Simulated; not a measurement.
**SiO2 (P3_221): the host for defect calculations**

Aim: the runs on the perfect crystal SiO2 (P3_221) that a defect calculation needs first.

Main program and level: unnamed code; plane-wave PAW DFT, PBE; relaxation of the host's cell and atoms, in the first sound run; inputs show where later runs differ.

## Step 1: Starting point

Symmetry: P3_221, No. 154, trigonal system. The conventional cell has a = 4.917 Å, b = 4.917 Å, c = 5.432 Å, α = 90.00°, β = 90.00°, γ = 120.00°. Nearest to Si lie 4 O at 1.61 to 1.62 Å. O has 2 Si at 1.61 to 1.62 Å nearest. Farther neighbours and most contacts between anions are not listed.

## Step 2: Host cell relaxation

Cell and atoms are relaxed together, until forces and stress fall under their thresholds.

The input, cell/input.yaml:

```yaml
crystal:
  lattice:
    - [4.9165578, 0.0, 0.0]
    - [-2.4582789, 4.257864, 0.0]
    - [0.0, 0.0, 5.4316253]
  atoms:
    - { symbol: Si, position: [0.0, 0.46879823, 0.33333333] }
    - { symbol: Si, position: [0.53120177, 0.53120177, 0.0] }
    - { symbol: Si, position: [0.46879823, 0.0, 0.66666667] }
    - { symbol: O, position: [0.14453836, 0.73143979, 0.5478196] }
    - { symbol: O, position: [0.58690143, 0.85546164, 0.88115293] }
    - { symbol: O, position: [0.26856021, 0.41309857, 0.21448627] }
    - { symbol: O, position: [0.41309857, 0.26856021, 0.78551373] }
    - { symbol: O, position: [0.85546164, 0.58690143, 0.11884707] }
    - { symbol: O, position: [0.73143979, 0.14453836, 0.4521804] }
basis:
  ecutwfc: 420
  xc_grid: 2
hamiltonian:
  xc: pbe
kpoints:
  mp_grid: { grid: [7, 7, 5] }
scf:
  occupations: { method: fixed }
  max_iter: 100
relax:
  f_tol: 0.005
  max_steps: 60
  cell: {}
output:
  forces: true
  stress: true
checkpoint:
  write: "../cell.run"
  compress: false
  write_wavefunctions: false
  write_every: 100000
```

Run with:

```console
dft run input.yaml --threads 32 --pin off --max-ram 131891MiB --backend cpu --events-out ev --progress --plain --runs-dir out
```

Numbers of over 12 decimals in the logs are rounded to 6 here.

Log:

```text
[... repeated set-up lines and file paths are left out, and long positions are rounded to six places ...]
Engine: dft, aarch64-unknown-linux-gnu
Pseudopotentials: kind: paw
Pseudopotential: Si, paw, valence charge 4, recommended cutoff 420 eV (normal), Si.paw
Pseudopotential: O, paw, valence charge 6, recommended cutoff 420 eV (normal), O.paw
Functional definition: PBE
  parameter kappa = 0.804
  parameter beta = 0.066725
  exchange = pbe_x(kappa = kappa, mu = beta*pi^2/3)
  correlation = pbe_c(beta = beta)
Crystal: 9 atoms, lattice volume = 113.706 Å³
Basis set: ecut = 420 eV, 2209 PW (Γ), exchange–correlation on 72×72×80 points (8 copies of the dense FFT grid, shifted against one another)
Bands: 33, of which v1, the nominal top of the filled ones, is band 24 counted from 1 (23 counted from 0)
Symmetry: 6 space group operations
Space group: P3221 (ITA 154), of the structure as read, at distance tolerance 4.8e-5 Å
k-points: 32 of 245 (time reversal used)
Non-local potential: Si, projectors of the file, l = 0: 2, l = 1: 2, l = 2: 2
Non-local potential: O, projectors of the file, l = 0: 2, l = 1: 2, l = 2: 1
PAW form: soft (Blöchl's): semilocal exchange-correlation on the pseudo side does not see the compensation charge
PAW one-centre angular grid: Si, 110 points (default); XC on 64 Gauss nodes
PAW one-centre angular grid: O, 110 points (default); XC on 64 Gauss nodes
Initial density: superposition of atomic densities (neutral atoms: chi_scale 0, normalization atom), corrected by the library's trained network
Initial wavefunctions: pseudopotential atomic-orbital guess
Functional: x = pbe(κ = 0.804, μ = 0.219515), c = pbe(β = 0.066725)
SCF iter   1: F=—  HF=-5322.150010 eV  |Δ(HF+E_count)|=         —  Δρ=1.32e-3  dr2=1.04e-3  Hψ=4812
preconditioner: auto → Resta (q_TF=auto, 2.363 Å⁻¹)  ε∞=3.0  [insulator: Δε(μ)=5.951 eV  Ē_g=16.968 eV  n_scr=22 (ndim 8)  ℏωp=24.1 eV  f_vac=0.112  ε∞_Penn≈3.0]
SCF iter   2: F=—  HF=-5322.151727 eV  |Δ(HF+E_count)|=   1.72e-3  Δρ=5.82e-4  dr2=1.31e-4  Hψ=1968
SCF iter   3: F=—  HF=-5322.152182 eV  |Δ(HF+E_count)|=   4.55e-4  Δρ=2.37e-4  dr2=3.10e-5  Hψ=1621
automatic band count: iteration 3 solves 32 bands in place of 33: the levels show a gap, and the empty bands left out lie too high to hold charge; the band table lists the bands solved (type scf.n_extra_bands for more)
[...]
SCF 1 converged in 6 iterations: F = -5322.152272 eV  dr2 = 4.26e-9
  greatest PAW one-centre occupation: 0.863 electrons in one spin orbital (limit 2), on the O atom at site 8 (counted from 0), in its partial waves of l = 0
relax step   1: F+E_penalty+E_count = -5322.15227191 eV  Δ(F+E_penalty+E_count) = +0.000e0 eV  max|allowed force component| = 2.443e-1 eV/Å  Δτ_max = 0.0000 Å  P = +5.558 GPa  Ω = 113.706 Å³  (6 SCF iters, dr2 threshold 1.00e-7 eV, accepted)
[... the SCF cycles and remarks between the steps are left out from here to the last step ...]
relax step   2: F+E_penalty+E_count = -5322.18752531 eV  Δ(F+E_penalty+E_count) = -3.525e-2 eV  max|allowed force component| = 1.299e-1 eV/Å  Δτ_max = 0.0060 Å  P = +2.780 GPa  Ω = 115.509 Å³  energy of the carried Pulay correction = -6.757e-3 eV  (5 SCF iters, dr2 threshold 9.00e-7 eV, accepted)
relax step   3: F+E_penalty+E_count = -5322.19633111 eV  Δ(F+E_penalty+E_count) = -8.806e-3 eV  max|allowed force component| = 3.393e-2 eV/Å  Δτ_max = 0.0087 Å  P = -0.009 GPa  Ω = 117.530 Å³  energy of the carried Pulay correction = -1.421e-2 eV  (5 SCF iters, dr2 threshold 9.00e-7 eV, accepted)
relax step   4: F+E_penalty+E_count = -5322.19635054 eV  Δ(F+E_penalty+E_count) = -1.943e-5 eV  max|allowed force component| = 3.646e-2 eV/Å  Δτ_max = 0.0286 Å  P = +0.329 GPa  Ω = 118.366 Å³  energy of the carried Pulay correction = -1.725e-2 eV  (6 SCF iters, dr2 threshold 7.19e-8 eV, accepted)
relax step   5: F+E_penalty+E_count = -5322.19521535 eV  Δ(F+E_penalty+E_count) = +1.135e-3 eV  max|allowed force component| = 1.689e-2 eV/Å  Δτ_max = 0.0112 Å  P = +0.007 GPa  Ω = 118.941 Å³  energy of the carried Pulay correction = -1.933e-2 eV  (5 SCF iters, dr2 threshold 5.30e-7 eV, accepted)
relax step   6: F+E_penalty+E_count = -5322.19526684 eV  Δ(F+E_penalty+E_count) = -5.149e-5 eV  max|allowed force component| = 1.132e-3 eV/Å  Δτ_max = 0.0026 Å  P = +0.002 GPa  Ω = 118.956 Å³  energy of the carried Pulay correction = -1.938e-2 eV  (5 SCF iters, dr2 threshold 1.78e-8 eV, accepted)
relax step   7: F+E_penalty+E_count = -5322.22059338 eV  Δ(F+E_penalty+E_count) = -2.533e-2 eV  max|allowed force component| = 8.580e-4 eV/Å  Δτ_max = 0.0000 Å  P = +0.381 GPa  Ω = 118.956 Å³  stress off target by 4.03e-1 GPa  SCF on the basis re-selected at this cell (its energy is not comparable with the rows above)  (6 SCF iters)
relax step   8: F+E_penalty+E_count = -5322.21849744 eV  Δ(F+E_penalty+E_count) = +2.096e-3 eV  max|allowed force component| = 4.795e-3 eV/Å  Δτ_max = 0.0191 Å  P = +0.058 GPa  Ω = 119.905 Å³  energy of the carried Pulay correction = -3.551e-3 eV  (5 SCF iters, dr2 threshold 4.06e-7 eV, accepted)
relax step   9: F+E_penalty+E_count = -5322.21759570 eV  Δ(F+E_penalty+E_count) = +9.017e-4 eV  max|allowed force component| = 4.614e-3 eV/Å  Δτ_max = 0.0064 Å  P = +0.001 GPa  Ω = 120.168 Å³  energy of the carried Pulay correction = -4.564e-3 eV  (6 SCF iters, dr2 threshold 1.02e-8 eV, accepted)
iter 1 solved again at ethr=3.80e-8 eV; its pass at ethr=3.10e-3 eV (dr2=1.82e-5 eV) is discarded
SCF iter   1: F=—  HF=-5322.221956 eV  |Δ(HF+E_count)|=         —  Δρ=1.17e-4  dr2=1.47e-6  Hψ=7736
[...]
SCF iter   2: F=—  HF=-5322.222164 eV  |Δ(HF+E_count)|=   2.07e-4  Δρ=5.69e-5  dr2=3.58e-7  Hψ=1566
SCF iter   3: F=—  HF=-5322.222231 eV  |Δ(HF+E_count)|=   6.74e-5  Δρ=1.64e-5  dr2=2.89e-8  Hψ=1767
SCF iter   4: F=—  HF=-5322.222236 eV  |Δ(HF+E_count)|=   5.05e-6  Δρ=7.04e-7  dr2=2.56e-10  Hψ=1756
SCF iter   5: F=-5322.222236 eV  HF=-5322.222236 eV  |Δ(HF+E_count)|=   2.99e-9  Δρ=1.36e-7  dr2=1.54e-11  Hψ=3767
SCF 10 converged in 5 iterations: F = -5322.222236 eV  dr2 = 1.54e-11
relax step  10: F+E_penalty+E_count = -5322.22223612 eV  Δ(F+E_penalty+E_count) = -4.640e-3 eV  max|allowed force component| = 4.617e-3 eV/Å  Δτ_max = 0.0000 Å  P = +0.032 GPa  Ω = 120.168 Å³  stress off target by 4.27e-2 GPa  SCF on the basis re-selected at this cell (its energy is not comparable with the rows above)  (5 SCF iters)
basis re-selected at this cell: Δ(F+E_penalty+E_count) = -4.640e-3 eV, ΔP = +0.031 GPa vs the last step (what re-selecting the basis moved, of the pressure what is left beyond the Pulay correction that the steps carried, after the strain that the cell walked [...]
SCF converged after 5 iterations
Free energy (F): -5322.222236 eV
Harris-Foulkes:  -5322.222236 eV  (|F-HF|=9.09e-12)
Internal energy: -5322.222236 eV  (E = F + TS)
E sigma→0 (E₀):  -5322.222236 eV
Fermi energy:    1.993092 eV
--- Per-component energies (eV) ---
  E_band       = -228.479827
  E_kinetic    = 1204.121769
  E_local      = -3053.367789  (includes V_loc(G=0)·N_el)
  E_nonlocal   = 359.398451
  E_hartree    = 1100.273727
  E_xc         = -611.718899
  E_vxc        = -709.902065  (∫ρ·V_xc dr)
  E_paw        = -2493.279417  (= ΣΔE_a)
  E_vpaw       = -229.293423  (= ΣTr[D̂ρ^β])
  E_aug_tail   = 0.015601  (compensation charges beyond the density's cutoff)
  E_ewald      = -1827.665679
  E_smearing   = -0.000000  (= −TS)
  E_closure    = 0.000000  (closes the sum)
  Σ components = -5322.222236   (vs F -5322.222236, Δ=0.00e0)
--- Forces (eV/Å), atoms counted from 1 ---
  atom   1  Si     0.00230862    -0.00399864     0.00000000
  atom   2  Si     0.00230862     0.00399864    -0.00000000
  atom   3  Si    -0.00461724    -0.00000000     0.00000000
  atom   4  O      0.00214160     0.00155636    -0.00013192
  atom   5  O      0.00027704    -0.00263286    -0.00013192
  atom   6  O     -0.00241865     0.00107650    -0.00013192
  [... 3 more lines of this table ...]
  max |Σ_I F_I| component: 2.61e-17 eV/Å
--- Stress (GPa, compression-positive) ---
        0.042732       0.000000       0.000000
        0.000000       0.042732      -0.000000
        0.000000      -0.000000       0.011340
  P = ⅓ Tr σ = 0.0323 GPa (0.323 kbar)
--- Relaxed structure (8 steps of the walk, 8 accepted, 2 SCFs on fresh bases) ---
  F+E_penalty+E_count = -5322.22223612 eV   max|allowed force component| = 4.617e-3 eV/Å   (the final SCF, on the basis selected at the relaxed cell)
  cell:  # Å, volume = 120.1676 Å³
    - [5.018476, -7.543442811597672e-18, 0]
    - [-2.509238, 4.346128, 0]
    - [0, 0, 5.509513]
  atoms:
    - { symbol: Si, position: [-8.326672684688674e-17, 0.476425, 0.333333] }
    - { symbol: Si, position: [0.523575, 0.523575, -2.0848067993701296e-19] }
    - { symbol: Si, position: [0.476425, -2.580153271507087e-19, 0.666667] }
    - { symbol: O, position: [0.158379, 0.743973, 0.538978] }
    - { symbol: O, position: [0.585593, 0.841621, 0.872311] }
    - { symbol: O, position: [0.256027, 0.414407, 0.205645] }
  [... 3 more lines of this table ...]
```

It took 4 s on 32 threads of Arm Neoverse V2, shared host; peak memory 0.67 GiB.

The steps of the relaxation:

| step | energy less that of the first step (eV) | largest force component (eV/Å) | pressure (GPa) | volume (Å³) |
| --- | --- | --- | --- | --- |
| 1 | 0.0000 | 0.2443 | 5.56 | 113.71 |
| 2 | -0.0353 | 0.1299 | 2.78 | 115.51 |
| 3 | -0.0441 | 0.0339 | -0.01 | 117.53 |
| 4 | -0.0441 | 0.0365 | 0.33 | 118.37 |
| 5 | -0.0429 | 0.0169 | 0.01 | 118.94 |
| 6 | -0.0430 | 0.0011 | 0.00 | 118.96 |
| 7 | -0.0683 | 0.0009 | 0.38 | 118.96 |
| 8 | -0.0662 | 0.0048 | 0.06 | 119.91 |
| 9 | -0.0653 | 0.0046 | 0.00 | 120.17 |
| 10* | -0.0700 | 0.0046 | 0.03 | 120.17 |

Relaxation steps marked * repeat the geometry before them on a plane-wave basis chosen anew for their cell, so energy and pressure can jump there. The log counts 2 steps on a newly chosen plane-wave basis, not all of them marked here; energy and pressure can jump at such steps.

The run keeps the 6 symmetry operations that it works with, so distortions that break them were not tested.

| conventional cell, symmetrised | before | after | change |
| --- | --- | --- | --- |
| a (Å) | 4.917 | 5.018 | +2.1 % |
| b (Å) | 4.917 | 5.018 | +2.1 % |
| c (Å) | 5.432 | 5.510 | +1.4 % |
| volume (Å³/atom) | 12.63 | 13.35 | +5.7 % |

The atoms that moved most (Å, as changes of fractional coordinates times the final cell):

| atom | dx | dy | dz | length |
| --- | --- | --- | --- | --- |
| O6 | -0.066 | 0.006 | -0.049 | 0.082 |
| O7 | 0.038 | -0.054 | 0.049 | 0.082 |
| O8 | -0.066 | -0.006 | 0.049 | 0.082 |
| O9 | 0.028 | 0.060 | 0.049 | 0.082 |
| O4 | 0.038 | 0.054 | -0.049 | 0.082 |
| O5 | 0.028 | -0.060 | -0.049 | 0.082 |
| Si2 | -0.019 | -0.033 | 0.000 | 0.038 |
| Si1 | -0.019 | 0.033 | 0.000 | 0.038 |

This step gave:

```
pressure : 0.03227 GPa
```

The relaxation ends with a largest force component of 0.0046 eV/Å and a pressure of 0.03 GPa.

[end of part 1 of 2]

[Logs are printed without paths, hosts, clocks, repeated set-up lines and the standing remarks that a program may print on its own settings, such as how far it seeks lower states.]

[Hosts, paths, dates, database ids (printed as entryN), source tags and the programs' standing remarks are cut or masked in the printed files.]

[Runs of the host that timed out are not shown.]

[For some hosts the program warned that the k-mesh of the response run may be too coarse for force constants and the static dielectric constant; such warnings are not always shown.]
